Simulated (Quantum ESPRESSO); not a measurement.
# NaF (Villiaumite): pressure against volume, fitted and tested on a withheld row

System: NaF (Villiaumite), 1 Na and 1 F in the cell, space group Fm-3m. From the study “NaF (Villiaumite): the optical phonon under strain”.

Method: DFT PBEsol, scalar-relativistic, plane waves, GBRV ultrasoft pseudopotentials (Quantum ESPRESSO 7.5). Settings shared by all rows: cutoff 55 Ry, 8×8×8 k-mesh, fixed occupations, SCF threshold 1.00e-12 Ry.

Each row is one run; the cell is scaled evenly and the fractional positions agree within 0.0002.

The table, with one value held back (times on 4 MPI ranks of Arm Neoverse V2, shared host):

| volume (Å³/atom) | pressure (GPa) | time |
| --- | --- | --- |
| 11.784 | 3.502 | 3.1 s |
| 12.16 | 1.613 | 2.9 s |
| 12.536 | 0.022 | 2.9 s |
| 12.912 | ? | 3.1 s |
| 13.288 | -2.452 | 3 s |

**Question.** Fit the rows given and predict the pressure at volume = 12.912 Å³/atom.

**Law.** The bulk modulus is B = −dP/d ln V, and it changes with volume, so the pressure is fitted as a parabola in u = ln(V/12.536). In symbols, P = c0 + c1 u + c2 u², with pressure in GPa.

**Fit.** Least squares on 4 rows gives c0 = 0.016558, c1 = -49.1198 and c2 = 116.084.

| volume (Å³/atom) | u | computed | fit | computed − fit |
| --- | --- | --- | --- | --- |
| 11.784 | -0.061862 | 3.502 | 3.4994 | 0.0026 |
| 12.16 | -0.030453 | 1.613 | 1.6200 | -0.0070 |
| 12.536 | 0 | 0.022 | 0.0166 | 0.0054 |
| 13.288 | 0.058257 | -2.452 | -2.4510 | -0.0010 |

At V = 12.536, where u = 0, the slope gives B = −dP/d ln V = 49.1 GPa. The fit crosses zero pressure at u = 3.4e-4, V = 12.54 Å³/atom.

**Prediction.** At volume = 12.912 Å³/atom, u = 0.029553, so the law predicts -1.3337 GPa. The computed value is -1.320 GPa, 0.0137 above the prediction (1.0 % of it). The row lies between fitted rows, so this is an interpolation.

[Hosts, paths, dates, database ids (printed as entryN), source tags and the programs' standing remarks are cut or masked in the printed files.]
